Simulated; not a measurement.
# TiSeS (model structure) sheet: optical absorption, part 2 of 2

Wanted: the polarisability per area and the absorbance of a TiSeS (model structure) sheet. The cell was made here by substitution or stacking, whether or not such a phase is known.

DFT, PBE, plane-wave PAW, default files, scalar-relativistic, independent-particle optical response without local fields.

So far: The starting structure; Relaxation.

## (3) Ground state and bands

First the ground state: is it a metal or has it a gap?

This step: DFT, PBE, plane-wave PAW, default files, scalar-relativistic, ground state.

The input, input.yaml:

```yaml
crystal:
  lattice:
    - [3.472898823, 0.0, 0.0]
    - [-1.7364494115, 3.0076186055, 0.0]
    - [0.0, 0.0, 29.7220332489]
  atoms:
    - { symbol: Se, position: [0.6666666667, 0.3333333333, 0.2691717596] }
    - { symbol: Ti, position: [0.3333333333, 0.6666666667, 0.323954876] }
    - { symbol: S, position: [0.0, 0.0, 0.3690101792] }
  periodic: [true, true, false]
kpoints:
  mp_grid: { grid: [9, 9, 1] }
  band_path:
    path:
      - [0.0, 0.0, 0.0]
      - [0.5, 0.0, 0.0]
      - [0.33333333, 0.33333333, 0.0]
      - [0.0, 0.0, 0.0]
    npoints: 20
scf:
  occupations: { method: fermi_dirac, width: 0.05 }
  n_extra_bands: 7
hamiltonian:
  xc: pbe
  pseudopotentials: { kind: paw }
output:
  forces: true
  stress: true
  populations: true
  write_bands: true
  write_density: true
  write_potential: true
  elf: true
  volumetric_format: npy
```

The run is started by

```sh
$ dft run input.yaml --threads 4 --pin off --max-ram 8192MiB --backend cpu --events-out ev --progress --plain --runs-dir out
```

Numbers of over 12 decimals in the logs are rounded to 6 here.

What it wrote:

```text
[...]
Crystal: 3 atoms, lattice volume = 310.451 Å³
Basis set: ecut = 420 eV, 6045 PW (Γ), exchange–correlation on 48×48×400 points (8 copies of the dense FFT grid, shifted against one another)
Bands: 24, of which v1, the nominal top of the filled ones, is band 17 counted from 1 (16 counted from 0)
Symmetry: 6 space group operations
[...]
k-points: 12 of 81 (time reversal used)
[...]
SCF iter   1: F=—  HF=-8874.477739 eV  |F-HF|=—  |Δ(HF+E_count)|=         —  Δρ=1.72e-3  dr2=1.12e-1  ethr=1.77e-3  ⟨swp⟩=12.8  Hψ=2064  notcnv=0
[...]
SCF iter   7: F=-8874.469474 eV  HF=-8874.469474 eV  |F-HF|=4.34e-8  |Δ(HF+E_count)|=   1.62e-6  Δρ=3.88e-6  dr2=6.58e-8  ethr=2.94e-10  ⟨swp⟩=23.4  Hψ=3197  notcnv=0
SCF 1 converged in 7 iterations: F = -8874.469474 eV  dr2 = 6.58e-8
[...]
NSCF: frozen V_eff on 61 k-points
WARN: The input density's exchange-correlation potential varies sharply where the density is thin. Do not read a vacuum level from v_tot or v_xc, or from such a field of the output density. On a cell that repeats whose density bears no net charge and no dipole along the vacuum's axis use v_es (v_loc + v_h of the components); under efield.dipole_correction with no amplitude use v_es + v_field, which holds any external [...]
SCF converged after 7 iterations
Free energy (F): -8874.469474 eV
[...]
Internal energy: -8874.463631 eV  (E = F + TS)
E sigma→0 (E₀):  -8874.466552 eV
Entropy (-TS):   -0.005843 eV (-1.948 meV/atom)
Fermi energy:    -5.455079 eV
[...]
--- Forces (eV/Å), atoms counted from 1 ---
  atom   1  Se     0.00000000    -0.00000000     0.00450855
  atom   2  Ti     0.00000000     0.00000000    -0.00724775
  atom   3  S      0.00000000     0.00000000     0.00270321
  max |Σ_I F_I| component: 3.60e-5 eV/Å
--- 2D stress c σ (N/m, compression-positive) ---
        0.023640       0.000000       0.000000
        0.000000       0.023640       0.000000
        0.000000       0.000000       0.000000
  P = ½ c Tr σ = 0.0236 N/m
--- Band table (eV; the first three rows and the last of 12) ---
  k-point 0: bands = [... 13 lower, -8.1643, -7.0133, -5.1189, -5.1189, -5.0386, -5.0386, -4.4608, -1.9438, ... 3 higher]
  k-point 1: bands = [... 13 lower, -8.1314, -6.7382, -6.2636, -5.7709, -4.8776, -4.4318, -4.1542, -2.4658, ... 3 higher]
  k-point 2: bands = [... 13 lower, -8.0836, -7.8686, -6.5558, -6.2978, -5.0633, -4.0716, -3.9493, -2.7846, ... 3 higher]
  k-point 11: bands = [... 13 lower, -9.4347, -8.2037, -7.9078, -7.7800, -4.3802, -4.0880, -3.9475, -2.6149, ... 3 higher]
  the weakly bound empty levels are not read free of the cell's end (no_gap_told)
--- Löwdin populations: 3 sites ---
  site symbol       q [e]
     0     Se     16.2684
     1     Ti     11.2431
     2      S      6.3337
  spilling = 0.004555 (of n_electrons = 34.000000)
```

Wall time 7.9 s (4 threads of AMD EPYC 7R43, shared host); peak memory 0.75 GiB.

In the SCF lines HF is the Harris–Foulkes energy and dr2 the Hartree energy of the density residual, in eV; the loop may stop once dr2 is under the threshold and the program's other checks hold. Hψ counts applications of the Hamiltonian.

This step gave:

```
free energy         : -8874.4695 eV
Fermi energy        : -5.455 eV
electrons           : 34
symmetry operations : 6
gap on the path     : 0 eV
```

There are states at the Fermi level within the smearing, so the occupations stay smeared and the carriers get a Drude term. The cell is left with forces up to 0.01 eV/Å after its relaxation.

The electronic bands at the labelled points (eV, zero at the Fermi level; # counts the bands kept):

| point | #4 | #5 | #6 | #7 | #8 | #9 | #10 | #11 |
| --- | --- | --- | --- | --- | --- | --- | --- | --- |
| Γ | -2.71 | -1.56 | 0.34 | 0.34 | 0.42 | 0.42 | 0.99 | 3.51 |
| halfway | -2.76 | -2.63 | -1.17 | -0.93 | 0.33 | 1.42 | 1.54 | 2.73 |
| M | -2.84 | -2.74 | -1.99 | -1.15 | 0.03 | 1.37 | 1.72 | 3.41 |
| halfway | -3.08 | -2.74 | -2.23 | -2.05 | 0.67 | 1.43 | 1.60 | 2.86 |
| K | -3.98 | -2.75 | -2.45 | -2.33 | 1.07 | 1.37 | 1.51 | 2.84 |
| halfway | -3.10 | -2.61 | -1.71 | -1.16 | 0.68 | 1.21 | 1.70 | 2.67 |
| Γ | -2.71 | -1.56 | 0.34 | 0.34 | 0.42 | 0.42 | 0.99 | 3.51 |

Electrostatic potential energy in the ca plane at fractional y = 0.000, with atoms of S within 0.2 Å of it. With pseudopotentials it is smooth inside the atoms' cores, unlike the true potential.

Ten even steps from '0' (-32 eV) to '9' (0 eV), each cell a mean:
```
99999999999999999999999987100038999999999999
99999999999999999999998887510279999999999999
99999999999999999988888777777899999999999999
99999999999999999986677656789999999999999999
99999999999999999976567655789999999999999999
99999999999999999987777766788999999999999999
99999999999999999998888877754689999999999999
99999999999999999999999887300058999999999999
99999999999999999999999986100038999999999999
```
Atoms in or near the plane, at fractional coordinates: S at (0.37, 0.00).

ELF in the ca plane at fractional y = 0.000, with atoms of S within 0.2 Å of it. It is the smooth field of the valence electrons, not physical close to the nuclei.

Values, 5 rows by 16 columns, each cell a mean:
```
0.00 0.00 0.00 0.00 0.03 0.13 0.17 0.39 0.64 0.80 0.59 0.08 0.00 0.00 0.00 0.00
0.00 0.00 0.00 0.03 0.28 0.61 0.54 0.14 0.57 0.59 0.20 0.01 0.00 0.00 0.00 0.00
0.00 0.00 0.00 0.05 0.44 0.75 0.64 0.10 0.18 0.15 0.02 0.00 0.00 0.00 0.00 0.00
0.00 0.00 0.00 0.02 0.18 0.48 0.45 0.20 0.71 0.74 0.33 0.03 0.00 0.00 0.00 0.00
0.00 0.00 0.00 0.00 0.02 0.06 0.10 0.42 0.52 0.75 0.64 0.09 0.00 0.00 0.00 0.00
```
Atoms in or near the plane, at fractional coordinates: S at (0.37, 0.00).

## (4) Spectrum

The spectrum is a sum over vertical transitions between filled and empty bands at the fixed density, so many empty bands are needed.

This step: DFT, PBE, plane-wave PAW, default files, scalar-relativistic, independent-particle optical response without local fields.

input.yaml, the sections that differ from step 3:

```yaml
kpoints:
  mp_grid: { grid: [12, 12, 1] }
scf:
  occupations: { method: fermi_dirac, width: 0.1 }
output:
  optics:
    e_range: [0, 10]
    de: 0.05
    sigma: 0.1
    drude_damping: 0.05
    nscf_kmesh: { grid: [21, 21, 1] }
    bands: { spectra_wanted_up_to: 10 }
# crystal, hamiltonian: as in step 3
```

What it wrote:

```text
[...]
Crystal: 3 atoms, lattice volume = 310.451 Å³
Basis set: ecut = 420 eV, 6045 PW (Γ)
Bands: 21, of which v1, the nominal top of the filled ones, is band 17 counted from 1 (16 counted from 0)
Symmetry: 6 space group operations
[...]
k-points: 19 of 144 (time reversal used)
[...]
SCF iter   1: F=—  HF=-8874.484387 eV  |F-HF|=—  |Δ(HF+E_count)|=         —  Δρ=1.71e-3  dr2=1.08e-1  ethr=1.77e-3  ⟨swp⟩=10.3  Hψ=2585  notcnv=0
[...]
SCF iter  11: F=-8874.475949 eV  HF=-8874.475949 eV  |F-HF|=5.64e-11  |Δ(HF+E_count)|=  1.76e-10  Δρ=3.05e-8  dr2=2.42e-12  ethr=1.00e-12  ⟨swp⟩=5.9  Hψ=1403  notcnv=0
SCF 1 converged in 11 iterations: F = -8874.475949 eV  dr2 = 2.42e-12
[...]
WARN: output.optics: on 4 of the rows wanted, those up to 10.000 eV, the energy-loss function is not bounded in the bands left out, and is left empty along some axis. In full: what the bands over the 54 summed would add to eps1, eps2 and the energy-loss function is held between a lower and an upper bound (6 Lanczos steps). eps1, eps2 and their loss function (loss_summed_bands) are given on every row as the summed ban [...]
SCF converged after 11 iterations
Free energy (F): -8874.475949 eV
[...]
Internal energy: -8874.453985 eV  (E = F + TS)
E sigma→0 (E₀):  -8874.464967 eV
Entropy (-TS):   -0.021964 eV (-7.321 meV/atom)
Fermi energy:    -5.509281 eV
[...]
--- Band table (eV; the first three rows and the last of 19) ---
  k-point 0: bands = [... 13 lower, -8.1639, -7.0146, -5.1207, -5.1207, -5.0375, -5.0375, -4.4594, -1.9437]
  k-point 1: bands = [... 13 lower, -8.1442, -6.8198, -5.9164, -5.6075, -4.8631, -4.5750, -4.2441, -2.2863]
  k-point 2: bands = [... 13 lower, -8.1023, -7.1155, -6.5334, -6.0663, -4.9483, -4.2042, -4.0217, -2.7372]
  k-point 18: bands = [... 13 lower, -9.4372, -8.2050, -7.9074, -7.7817, -4.3788, -4.0873, -3.9466, -2.6141]
  the weakly bound empty levels are not read free of the cell's end (no_gap_told)
```

It took 83 s on 4 threads; peak memory 1.9 GiB; 5.4 min of CPU time.

Read-outs, printed or worked out from the files:

```
strongest absorbance peak                           : 1.278 eV
peak absorbance                                     : 18.37 %
bands summed                                        : 54
spectra valid up to                                 : 15.90 eV
program's estimate of the k-sum error in Im epsilon : 0.1 %
electrons in the f-sum                              : 17.71
```

The absorbance of the free sheet, E ∥ x or y has structure finer than the step of the table below, so its rows give means over 0.25 eV, whole bins alone (the curve runs from 0.3 to 10 eV). Peaks (eV: height): 1.300: 18.1, 3.850: 16.4, 5.500: 10.9, 7.650: 8.51.

The absorbance of the free sheet, E ∥ x or y by photon energy; means over each step:

| photon energy (eV) | absorbance of the free sheet, E ∥ x or y (%) |
| --- | --- |
| 0.50 | 1.55 |
| 0.75 | 3.41 |
| 1.00 | 6.16 |
| 1.25 | 15.3 |
| 1.50 | 9.03 |
| 1.75 | 4.60 |
| 2.00 | 3.58 |
| 2.25 | 4.10 |
| 2.50 | 6.21 |
| 2.75 | 6.27 |
| 3.00 | 5.85 |
| 3.25 | 7.40 |
| 3.50 | 8.19 |
| 3.75 | 12.7 |
| 4.00 | 13.8 |
| 4.25 | 13.0 |
| 4.50 | 13.0 |
| 4.75 | 12.5 |
| 5.00 | 9.51 |
| 5.25 | 6.81 |
| 5.50 | 9.62 |
| 5.75 | 6.80 |
| 6.00 | 5.54 |
| 6.25 | 4.46 |
| 6.50 | 4.27 |
| 6.75 | 2.86 |
| 7.00 | 3.26 |
| 7.25 | 4.31 |
| 7.50 | 6.66 |
| 7.75 | 7.52 |
| 8.00 | 5.96 |
| 8.25 | 6.10 |
| 8.50 | 7.59 |
| 8.75 | 10.9 |
| 9.00 | 10.9 |
| 9.25 | 11.1 |
| 9.50 | 11.3 |
| 9.75 | 11.4 |

The Im polarisability per area, E ∥ x or y has structure finer than the step of the table below, so its rows give means over 0.25 eV, whole bins alone (the curve runs from 0.3 to 10 eV). Peaks (eV: height): 1.250: 27.9, 3.850: 8.07.

Im polarisability per area, E ∥ x or y against photon energy; means over each step:

| photon energy (eV) | Im polarisability per area, E ∥ x or y (Å) |
| --- | --- |
| 0.50 | 4.96 |
| 0.75 | 7.30 |
| 1.00 | 10.3 |
| 1.25 | 23.0 |
| 1.50 | 10.7 |
| 1.75 | 4.38 |
| 2.00 | 2.92 |
| 2.25 | 2.98 |
| 2.50 | 4.16 |
| 2.75 | 3.83 |
| 3.00 | 3.26 |
| 3.25 | 3.87 |
| 3.50 | 4.02 |
| 3.75 | 6.16 |
| 4.00 | 6.34 |
| 4.25 | 5.54 |
| 4.50 | 5.25 |
| 4.75 | 4.76 |
| 5.00 | 3.34 |
| 5.25 | 2.19 |
| 5.50 | 3.06 |
| 5.75 | 2.00 |
| 6.00 | 1.54 |
| 6.25 | 1.18 |
| 6.50 | 1.08 |
| 6.75 | 0.686 |
| 7.00 | 0.755 |
| 7.25 | 0.975 |
| 7.50 | 1.50 |
| 7.75 | 1.65 |
| 8.00 | 1.25 |
| 8.25 | 1.24 |
| 8.50 | 1.52 |
| 8.75 | 2.21 |
| 9.00 | 2.13 |
| 9.25 | 2.14 |
| 9.50 | 2.12 |
| 9.75 | 2.07 |

Re polarisability per area, E ∥ x or y against photon energy:

photon energy (eV), Re polarisability per area, E ∥ x or y (Å) and a bar from the least value:
```
     0.50        1.2 ##############
     0.75        9.0 ###########################
     1.00       11.1 ##############################
     1.25        6.4 #######################
     1.50       -7.8 
     1.75       -3.4 #######
     2.00       -0.5 ###########
     2.25        1.2 ##############
     2.50        2.3 ################
     2.75        1.0 ##############
     3.00        1.5 ###############
     3.25        2.9 #################
     3.50        1.9 ###############
     3.75        3.9 ###################
     4.00       -0.7 ###########
     4.25        0.1 ############
     4.50       -1.1 ###########
     4.75       -1.8 ##########
     5.00       -2.8 ########
     5.25       -1.5 ##########
     5.50       -1.5 ##########
     5.75       -1.8 ##########
     6.00       -1.6 ##########
     6.25       -1.3 ##########
     6.50       -0.9 ###########
     6.75       -0.6 ###########
     7.00        0.0 ############
     7.25        0.3 #############
     7.50        0.7 #############
     7.75       -0.2 ############
     8.00        0.1 ############
     8.25        0.4 #############
     8.50        0.8 ##############
     8.75        0.4 #############
     9.00        0.1 ############
     9.25        0.1 ############
     9.50       -0.1 ############
     9.75        0.0 ############
    10.00        0.2 #############
```

## (5) Outcome

| Quantity | Value |
| --- | --- |
| gap on the path | 0 eV |
| strongest absorbance peak | 1.28 eV |
| peak absorbance | 18.4 % |

**Reading.** At this level (PBE, independent particles) the TiSeS sheet is metallic or nearly so and absorbs 4.1 % of green light at normal incidence. In the base run the highest peak of the absorbance, the carriers’ rise at the lowest energies apart, is 18.4 % of normally incident light, at 1.28 eV (E ∥ x, up to 10 eV). The carriers' damping of 0.05 eV is typed, not computed; it shapes the response at the lowest energies. The run has no spin polarisation; magnetic order or correlation, untested here, could change the spectrum. In the base run the cell is 29.7 Å high, and the in-plane polarisability is (ε − 1) times that height over 4π; a run in another cell uses its own height. The Fermi-Dirac width of 0.1 eV acts as an electron temperature of 1200 K in the carriers' term.

[Logs are printed without paths, hosts, clocks, repeated set-up lines and the standing remarks that a program may print on its own settings, such as how far it seeks lower states.]

[Hosts, paths, dates, database ids (printed as entryN), source tags and the programs' standing remarks are cut or masked in the printed files.]
